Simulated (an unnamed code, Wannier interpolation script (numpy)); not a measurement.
**Mo: cost and accuracy of the Hall conductivities**

Aim: repeat the whole chain for Mo with tighter settings, and see what each step buys.

Calculated with the unnamed code; PBE, plane waves, spinors with spin–orbit coupling; Wannier interpolation.

**1. Set-up**

The structure is cubic, space group Im-3m (No. 229). Conventional cell: a = 3.147 Å, b = 3.147 Å, c = 3.147 Å, α = 90.00°, β = 90.00°, γ = 90.00°. Nearest to Mo lie 8 Mo at 2.73 Å.

The cell is taken from the Crystallography Open Database. 

**2. Self-consistent run, the unnamed code**

A spin Hall current needs spin–orbit coupling here, so the states are spinors from the start. The run fixes the density and the energy scale for the windows of the Wannier step. A path through the zone is solved too, as a test for the model.

input.yaml reads:

```yaml
crystal:
  lattice:
    - [-1.573415, 1.573415, 1.573415]
    - [1.573415, -1.573415, 1.573415]
    - [1.573415, 1.573415, -1.573415]
  atoms:
    - { symbol: Mo, position: [0.0, 0.0, 0.0] }
kpoints:
  mp_grid: { grid: [8, 8, 8] }
  band_path:
    path:
      - [0.0, 0.0, 0.0]
      - [0.5, -0.5, 0.5]
      - [0.0, 0.0, 0.5]
      - [0.0, 0.0, 0.0]
      - [0.25, 0.25, 0.25]
      - [0.5, -0.5, 0.5]
    npoints: 15
scf:
  occupations: { method: fermi_dirac, width: 0.05 }
  n_extra_bands: 14
  max_iter: 120
  lower_state_search: "off"
hamiltonian:
  xc: pbe
  pseudopotentials: { kind: paw_fr, paw: { folder: soft_1 } }
magnetization:
  noncollinear: true
  spin_orbit: true
output:
  write_bands: true
  eigenvalues: true
checkpoint:
  write: ck
```

Launch:

```console
> dft run input.yaml --threads 4 --pin off --max-ram 9216MiB --backend cpu --events-out ev --progress --plain --runs-dir out
```

Numbers of over 12 decimals in the logs are rounded to 6 here.

The program printed:

```text
scf.n_extra_bands = 14 over 14 filled bands (N_el = 14.0): the run solves 28 bands
Engine: dft, aarch64-unknown-linux-gnu
Pseudopotentials: kind: paw_fr
Pseudopotential: Mo, paw, valence charge 14, recommended cutoff 420 eV (normal), soft_1/Mo.paw
Functional definition: PBE
  parameter kappa = 0.804
  parameter beta = 0.066725
  exchange = pbe_x(kappa = kappa, mu = beta*pi^2/3)
[...]
k-point 0: bands = [... 10 lower, 19.7383, 19.7383, 19.7383, 19.7383, 19.8788, 19.8788, 22.8298, 22.8298, ... 10 higher]
  k-point 1: bands = [... 10 lower, 19.4149, 19.4149, 19.6928, 19.6928, 20.4361, 20.4361, 22.3936, 22.3936, ... 10 higher]
  k-point 2: bands = [... 10 lower, 18.6486, 18.6486, 19.5873, 19.5873, 22.2003, 22.2003, 22.3085, 22.3085, ... 10 higher]
  k-point 28: bands = [... 10 lower, 15.6976, 15.6976, 25.0872, 25.0872, 25.0872, 25.0872, 25.2894, 25.2894, ... 10 higher]
[key lines of the parts left out:]
SCF converged after 7 iterations
Magnetization: |M| = 0.0000 μB,  M = (+0.0000, +0.0000, +0.0000) μB
Free energy (F): -4957.206960 eV
Fermi energy:    21.042940 eV
```

Elapsed: 1.4 s, on 4 threads of Arm Neoverse V2, shared host; peak memory 0.32 GiB.

Numbers from this step:

```yaml
fermi_energy: 21.04 eV
```

The run, held to time reversal, converged; its Fermi energy lies at 21.04 eV on this program's zero.

**3. Wannier functions**

The dense sums are done on a tight-binding model made from this coarse mesh. The frozen window covers the Fermi energy, where the model has to be best; the outer window reaches high to give the trial orbitals states to project on.

Trial orbitals: Mo 5s, Mo 5p and Mo 4d (18 spinor functions). The windows are counted from the Fermi energy of the run before: outer to 39.9 eV above it, frozen to 2.0 eV.

input.yaml, the sections that differ from step 2:

```yaml
kpoints:
  mp_grid: { grid: [8, 8, 8] }
checkpoint:
  read: ck
output:
  wannier:
    kmesh: [5, 5, 5]
    projections:
      - { species: Mo, l: s, shell: 5 }
      - { species: Mo, l: p, shell: 5 }
      - { species: Mo, l: d, shell: 4 }
    seedname: w
    disentanglement: { window: [13.77, 60.92], frozen_window: [13.77, 23.04] }
# crystal, scf, hamiltonian, magnetization: as in step 2
```

The program printed:

```text
Mo: the file doesn't list 5p, so it is added from the neutral free atom; the dataset's partial waves leave at most 8.1e-4 of an orbital's norm unspanned inside its sphere
[...]
Crystal: 1 atoms, lattice volume = 15.581 Å³
Basis set: ecut = 420 eV, 321 PW (Γ)
Bands: 28, of which v1, the nominal top of the filled ones, is band 14 counted from 1 (13 counted from 0)
[...]
k-point 0: bands = [... 10 lower, 19.7383, 19.7383, 19.7383, 19.7383, 19.8788, 19.8788, 22.8297, 22.8297, ... 10 higher]
  k-point 1: bands = [... 10 lower, 19.4149, 19.4149, 19.6928, 19.6928, 20.4361, 20.4361, 22.3935, 22.3935, ... 10 higher]
  k-point 2: bands = [... 10 lower, 18.6485, 18.6485, 19.5872, 19.5872, 22.2003, 22.2003, 22.3085, 22.3085, ... 10 higher]
  k-point 28: bands = [... 10 lower, 15.6976, 15.6976, 25.0871, 25.0871, 25.0871, 25.0871, 25.2894, 25.2894, ... 10 higher]
[key lines of the parts left out:]
SCF converged after 2 iterations
Magnetization: |M| = 0.0000 μB,  M = (+0.0000, +0.0000, +0.0000) μB
Free energy (F): -4957.206960 eV
Fermi energy:    21.042919 eV
```

Wall time 3.6 s (4 threads); peak memory 0.47 GiB; 9.5 s of CPU time.

The run wrote the overlaps, projections and energies for the next step.

**4. Berry-phase sums**

Now the model is summed over the zone. Several meshes show the convergence; the finer ones use the symmetry of the state to skip equivalent points.

A script picks the subspace from the projections, lowers the spread by a short descent, and takes spin and orbital operators from the orthonormalised projections. Pairs of states closer than 0.02 eV are damped in the spin and orbital sums (the key broadening serves the optics alone). Meshes are rounded to multiples of the Wannier mesh, and the results are averaged over the point group, which imposes its zeros and equalities. The tops of the windows are set anew from the energies on the Wannier mesh. 

berry.in reads:

```
seed = w
model = projections
fermi_energy = 21.04294
temperature = 300
threads = 4
electrons = 6
meshes = 45 45 45  95 95 95  140 140 140
reduce_mesh = true
outer_window = 13.77 57.96
frozen_window = 13.77 23.04
subspace_iterations = 15
spread_steps = 150
start = atomic
broadening = 0.1
bands_file = bands.tsv
path = 0 0 0  0.5 -0.5 0.5  -0 0 0.5  0 0 0  0.25 0.25 0.25  0.5 -0.5 0.5
check_window = 1.5
```

Launch:

```console
> python berry.py berry.in
```

The program printed:

```text
Wannier interpolation of Berry-phase quantities

 bands 44, functions 18, k-points 125 (5 5 5), neighbours 12
 states in the outer window: 30 to 34; frozen: 4 to 12
 subspace: Omega_I = 16.6161 A^2 after 15 iterations; least singular value of the projections 3.14e-02; spread descent 24 steps; share on the trial orbitals 0.9926
 total spread 26.7922 A^2
   n      centre (A)                     spread (A^2)
   1    0.0000    0.0000    0.0000     1.9286
   2    0.0000    0.0000    0.0000     1.9286
   3    0.0000    0.0000    0.0000     2.2887
   4    0.0000    0.0000    0.0000     2.2887
   5    0.0000    0.0000    0.0000     2.2889
   6    0.0000    0.0000    0.0000     2.2889
[...]
sums are averaged over 96 operations of the point group (48 with time reversal)
 Fermi level of the model for 6 electrons at 300 K: 21.2055 eV (+163 meV from the typed one)

 bands on the path within 1.5 eV of the Fermi level: miss against the run's own, r.m.s. 56.9 meV, largest 322 meV (402 levels)
 model ready after 4 s

 anomalous Hall conductivity at the Fermi level (S/cm)
   mesh            T = 0: yz          zx          xy    |  T: yz          zx          xy       seconds   points summed
   45   45   45          0.0         0.0         0.0  |         0.0         0.0         0.0       9.6     91125
   95   95   95          0.0         0.0         0.0  |         0.0         0.0         0.0       3.1     27500
  140  140  140          0.0         0.0         0.0  |         0.0         0.0         0.0       8.4     78000
 mesh 45 45 45: spin Hall z:xy x:yz y:zx    -249.8    -249.8    -249.8; orbital    4930.1    4930.1    4930.1; Nernst   0.000   0.000   0.000
 mesh 95 95 95: spin Hall z:xy x:yz y:zx    -250.3    -250.3    -250.3; orbital    4932.1    4932.1    4932.1; Nernst   0.000   0.000   0.000
 mesh 140 140 140: spin Hall z:xy x:yz y:zx    -250.7    -250.7    -250.7; orbital    4931.2    4931.2    4931.2; Nernst   0.000   0.000   0.000
 largest part removed by the averaging on the shifted mesh 45 45 45 (noise of model and mesh): ahc 0, shc 4, ohc 56

 at the Fermi level, T = 300 K: states below 6.000, density of states 0.589 /eV a cell
[...]
plasma energies xx yy zz (eV):    8.841    8.841    8.841
[...]
spin Hall conductivity ((hbar/e) S/cm); rows current, columns field
   x         0.0        0.0        0.0
             0.0        0.0     -250.7
             0.0      250.7        0.0
   y         0.0        0.0      250.7
             0.0        0.0        0.0
          -250.7        0.0        0.0
   z         0.0     -250.7        0.0
           250.7        0.0        0.0
             0.0        0.0        0.0
 orbital (atom-centred) Hall conductivity ((hbar/e) S/cm); rows current, columns field
   x         0.0        0.0        0.0
             0.0        0.0     4931.2
             0.0    -4931.2        0.0
   y         0.0        0.0    -4931.2
             0.0        0.0        0.0
          4931.2        0.0        0.0
   z         0.0     4931.2        0.0
         -4931.2        0.0        0.0
             0.0        0.0        0.0
[...]
done after 26 s
```

It took 26 s on 4 threads; peak memory 0.27 GiB.

The model misses the run's bands near the Fermi energy by more than 50 meV r.m.s. or 400 meV, so its sums are not taken as properties.

This step gave:

```
least singular value of the projections            : 0.03139
miss along the path near the Fermi energy, r.m.s.  : 0.05688 eV
miss along the path near the Fermi energy, largest : 0.3224 eV
```

**5. Self-consistent run, the unnamed code**

The chain is run anew with the self-consistent mesh, the Wannier mesh and the top of the frozen window raised together, so their effects aren't told apart.

input.yaml, the sections that differ from step 3:

```yaml
kpoints:
  mp_grid: { grid: [9, 9, 9] }
  band_path:
    path:
      - [0.0, 0.0, 0.0]
      - [0.5, -0.5, 0.5]
      - [0.0, 0.0, 0.5]
      - [0.0, 0.0, 0.0]
      - [0.25, 0.25, 0.25]
      - [0.5, -0.5, 0.5]
    npoints: 15
output:
  write_bands: true
  eigenvalues: true
checkpoint:
  write: ck
# crystal, scf, hamiltonian, magnetization: as in step 3
```

Launch:

```console
> dft run input.yaml --threads 4 --pin off --max-ram 9216MiB --backend cpu --events-out ev --progress --plain --runs-dir out
```

The program printed:

```text
[...]
Crystal: 1 atoms, lattice volume = 15.581 Å³
Basis set: ecut = 420 eV, 321 PW (Γ)
Bands: 28, of which v1, the nominal top of the filled ones, is band 14 counted from 1 (13 counted from 0)
Symmetry: 48 space group operations + 48 with time reversal
[...]
k-points: 35 of 729
Projection manifold: j_resolved (fully-relativistic pseudo-atomic orbitals)
[...]
k-point 0: bands = [... 10 lower, 19.7365, 19.7365, 19.7365, 19.7365, 19.8770, 19.8770, 22.8289, 22.8289, ... 10 higher]
  k-point 1: bands = [... 10 lower, 19.4822, 19.4822, 19.7150, 19.7150, 20.3027, 20.3027, 22.4557, 22.4557, ... 10 higher]
  k-point 2: bands = [... 10 lower, 18.8240, 18.8240, 19.5263, 19.5263, 21.7366, 21.7366, 22.2369, 22.2369, ... 10 higher]
  k-point 34: bands = [... 10 lower, 15.9342, 15.9342, 24.3459, 24.3459, 24.4905, 24.4905, 24.9382, 24.9382, ... 10 higher]
[key lines of the parts left out:]
SCF converged after 7 iterations
Magnetization: |M| = 0.0000 μB,  M = (+0.0000, +0.0000, +0.0000) μB
Free energy (F): -4957.243454 eV
Fermi energy:    21.129437 eV
```

Run time: 1.4 s. Hardware: 4 threads; peak memory 0.32 GiB.

Read from the output:

| Item | Value |
| --- | --- |
| Fermi energy | 21.13 eV |

The run, held to time reversal, converged; its Fermi energy lies at 21.13 eV on this program's zero.

Against the run before, the free energy moves by -36 meV an atom.

**6. The Wannier set**

The Wannier step is made anew for this run.

Trial orbitals: Mo 5s, Mo 5p and Mo 4d (18 spinor functions). The windows are counted from the Fermi energy of the run before: outer to 39.9 eV above it, frozen to 3.0 eV.

input.yaml, the sections that differ from step 5:

```yaml
kpoints:
  mp_grid: { grid: [9, 9, 9] }
checkpoint:
  read: ck
output:
  wannier:
    kmesh: [6, 6, 6]
    projections:
      - { species: Mo, l: s, shell: 5 }
      - { species: Mo, l: p, shell: 5 }
      - { species: Mo, l: d, shell: 4 }
    seedname: w
    disentanglement: { window: [13.77, 61.01], frozen_window: [13.77, 24.13] }
# crystal, scf, hamiltonian, magnetization: as in step 5
```

The program printed:

```text
[...]
Crystal: 1 atoms, lattice volume = 15.581 Å³
Basis set: ecut = 420 eV, 321 PW (Γ)
Bands: 28, of which v1, the nominal top of the filled ones, is band 14 counted from 1 (13 counted from 0)
Symmetry: 48 space group operations + 48 with time reversal
[...]
k-points: 35 of 729
Projection manifold: j_resolved (fully-relativistic pseudo-atomic orbitals)
[...]
k-point 0: bands = [... 10 lower, 19.7365, 19.7365, 19.7365, 19.7365, 19.8770, 19.8770, 22.8289, 22.8289, ... 10 higher]
  k-point 1: bands = [... 10 lower, 19.4823, 19.4823, 19.7150, 19.7150, 20.3027, 20.3027, 22.4557, 22.4557, ... 10 higher]
  k-point 2: bands = [... 10 lower, 18.8240, 18.8240, 19.5264, 19.5264, 21.7366, 21.7366, 22.2369, 22.2369, ... 10 higher]
  k-point 34: bands = [... 10 lower, 15.9342, 15.9342, 24.3459, 24.3459, 24.4906, 24.4906, 24.9383, 24.9383, ... 10 higher]
[key lines of the parts left out:]
SCF converged after 2 iterations
Magnetization: |M| = 0.0000 μB,  M = (+0.0000, +0.0000, +0.0000) μB
Free energy (F): -4957.243454 eV
Fermi energy:    21.129451 eV
```

Elapsed: 5.9 s, on 4 threads; peak memory 0.64 GiB; 15 s of CPU time.

The run wrote the overlaps, projections and energies for the next step.

**7. Interpolation on dense meshes**

The script again builds its own model from the overlaps and sums it.

berry.in reads:

```
seed = w
model = projections
fermi_energy = 21.12944
temperature = 300
threads = 4
electrons = 6
meshes = 42 42 42  96 96 96  144 144 144
reduce_mesh = true
outer_window = 13.77 60.14
frozen_window = 13.77 24.13
subspace_iterations = 15
spread_steps = 150
start = atomic
broadening = 0.1
bands_file = bands.tsv
path = 0 0 0  0.5 -0.5 0.5  -0 0 0.5  0 0 0  0.25 0.25 0.25  0.5 -0.5 0.5
check_window = 1.5
```

Launch:

```console
> python berry.py berry.in
```

The program printed:

```text
Wannier interpolation of Berry-phase quantities

 bands 46, functions 18, k-points 216 (6 6 6), neighbours 12
 states in the outer window: 30 to 36; frozen: 4 to 12
 subspace: Omega_I = 16.6696 A^2 after 15 iterations; least singular value of the projections 3.14e-02; spread descent 27 steps; share on the trial orbitals 0.9886
 total spread 26.8790 A^2
   n      centre (A)                     spread (A^2)
   1    0.0000    0.0000    0.0000     1.9155
   2    0.0000    0.0000    0.0000     1.9155
   3    0.0000    0.0000    0.0000     2.2557
   4    0.0000    0.0000    0.0000     2.2557
   5    0.0000    0.0000    0.0000     2.2559
   6    0.0000    0.0000    0.0000     2.2559
[...]
sums are averaged over 96 operations of the point group (48 with time reversal)
 Fermi level of the model for 6 electrons at 300 K: 21.1756 eV (+46 meV from the typed one)

 bands on the path within 1.5 eV of the Fermi level: miss against the run's own, r.m.s. 8.6 meV, largest 34 meV (404 levels)
 model ready after 8 s

 anomalous Hall conductivity at the Fermi level (S/cm)
   mesh            T = 0: yz          zx          xy    |  T: yz          zx          xy       seconds   points summed
   42   42   42          0.0         0.0         0.0  |         0.0         0.0         0.0       8.7     74088
   96   96   96          0.0         0.0         0.0  |         0.0         0.0         0.0       3.8     31320
  144  144  144          0.0         0.0         0.0  |         0.0         0.0         0.0      10.4     89208
 mesh 42 42 42: spin Hall z:xy x:yz y:zx    -261.8    -261.8    -261.8; orbital    5020.8    5020.8    5020.8; Nernst   0.000   0.000   0.000
 mesh 96 96 96: spin Hall z:xy x:yz y:zx    -263.6    -263.6    -263.6; orbital    5023.2    5023.2    5023.2; Nernst   0.000   0.000   0.000
 mesh 144 144 144: spin Hall z:xy x:yz y:zx    -264.4    -264.4    -264.4; orbital    5021.7    5021.7    5021.7; Nernst   0.000   0.000   0.000
 largest part removed by the averaging on the shifted mesh 42 42 42 (noise of model and mesh): ahc 0, shc 4, ohc 63

 at the Fermi level, T = 300 K: states below 6.000, density of states 0.575 /eV a cell
[...]
plasma energies xx yy zz (eV):    8.450    8.450    8.450
[...]
spin Hall conductivity ((hbar/e) S/cm); rows current, columns field
   x         0.0        0.0        0.0
             0.0        0.0     -264.4
             0.0      264.4        0.0
   y         0.0        0.0      264.4
             0.0        0.0        0.0
          -264.4        0.0        0.0
   z         0.0     -264.4        0.0
           264.4        0.0        0.0
             0.0        0.0        0.0
 orbital (atom-centred) Hall conductivity ((hbar/e) S/cm); rows current, columns field
   x         0.0        0.0        0.0
             0.0        0.0     5021.7
             0.0    -5021.7        0.0
   y         0.0        0.0    -5021.7
             0.0        0.0        0.0
          5021.7        0.0        0.0
   z         0.0     5021.7        0.0
         -5021.7        0.0        0.0
             0.0        0.0        0.0
[...]
done after 31 s
```

Wall time 31 s (4 threads); peak memory 0.46 GiB; 1.7 min of CPU time.

Counting electrons on the dense mesh moves the Fermi energy by +46 meV from the typed one; the mesh and smearing of the self-consistent run and the miss of the model all enter. All sums of the script use the moved value.

The model follows the run's bands within 1.5 eV of the Fermi energy to 8.6 meV r.m.s. and 34 meV at worst, inside the 50 and 400 meV that were set as limits.

On the meshes from coarse to fine the spin Hall component z:xy at 300 K reads -262, -264 and -264 (hbar/e) S/cm. The last step changes it by under 1 %, so at the Fermi energy the sum has settled for this model.

**8. Self-consistent run, the unnamed code**

The chain is run anew with the self-consistent mesh, the Wannier mesh and the top of the frozen window raised together, so their effects aren't told apart.

input.yaml, the sections that differ from step 6:

```yaml
kpoints:
  mp_grid: { grid: [12, 12, 12] }
  band_path:
    path:
      - [0.0, 0.0, 0.0]
      - [0.5, -0.5, 0.5]
      - [0.0, 0.0, 0.5]
      - [0.0, 0.0, 0.0]
      - [0.25, 0.25, 0.25]
      - [0.5, -0.5, 0.5]
    npoints: 15
output:
  write_bands: true
  eigenvalues: true
checkpoint:
  write: ck
# crystal, scf, hamiltonian, magnetization: as in step 6
```

Launch:

```console
> dft run input.yaml --threads 4 --pin off --max-ram 9216MiB --backend cpu --events-out ev --progress --plain --runs-dir out
```

The program printed:

```text
[...]
Crystal: 1 atoms, lattice volume = 15.581 Å³
Basis set: ecut = 420 eV, 321 PW (Γ)
Bands: 28, of which v1, the nominal top of the filled ones, is band 14 counted from 1 (13 counted from 0)
Symmetry: 48 space group operations + 48 with time reversal
[...]
k-points: 72 of 1728
Projection manifold: j_resolved (fully-relativistic pseudo-atomic orbitals)
[...]
k-point 0: bands = [... 10 lower, 19.7428, 19.7428, 19.7428, 19.7428, 19.8833, 19.8833, 22.8335, 22.8335, ... 10 higher]
  k-point 1: bands = [... 10 lower, 19.6057, 19.6057, 19.7558, 19.7558, 20.0933, 20.0933, 22.5944, 22.5944, ... 10 higher]
  k-point 2: bands = [... 10 lower, 19.1820, 19.1820, 19.6061, 19.6061, 20.9225, 20.9225, 22.2587, 22.2587, ... 10 higher]
  k-point 71: bands = [... 10 lower, 15.6993, 15.6993, 25.0931, 25.0931, 25.0931, 25.0931, 25.2954, 25.2954, ... 10 higher]
[key lines of the parts left out:]
SCF converged after 7 iterations
Magnetization: |M| = 0.0000 μB,  M = (+0.0000, +0.0000, +0.0000) μB
Free energy (F): -4957.242056 eV
Fermi energy:    21.115947 eV
```

Wall time 1.9 s (4 threads); peak memory 0.36 GiB.

Numbers from this step:

```
Fermi energy : 21.12 eV
```

The run, held to time reversal, converged; its Fermi energy lies at 21.12 eV on this program's zero.

Against the run before, the free energy moves by 1.4 meV an atom.

[end of part 1 of 2]

[Logs and program files are shortened in this print: banners, set-up blocks, solver, clock and traceback lines can be left out without a mark of their own.]

[Logs are printed without paths, hosts, clocks, repeated set-up lines and the standing remarks that a program may print on its own settings, such as how far it seeks lower states.]

[Hosts, paths, dates, database ids (printed as entryN), source tags and the programs' standing remarks are cut or masked in the printed files.]

[Where a cell is said to come from a database of computed structures, the database is the Materials Project.]

[Lattice constants of own cells that a recipe calls measured were typed without a cited source.]
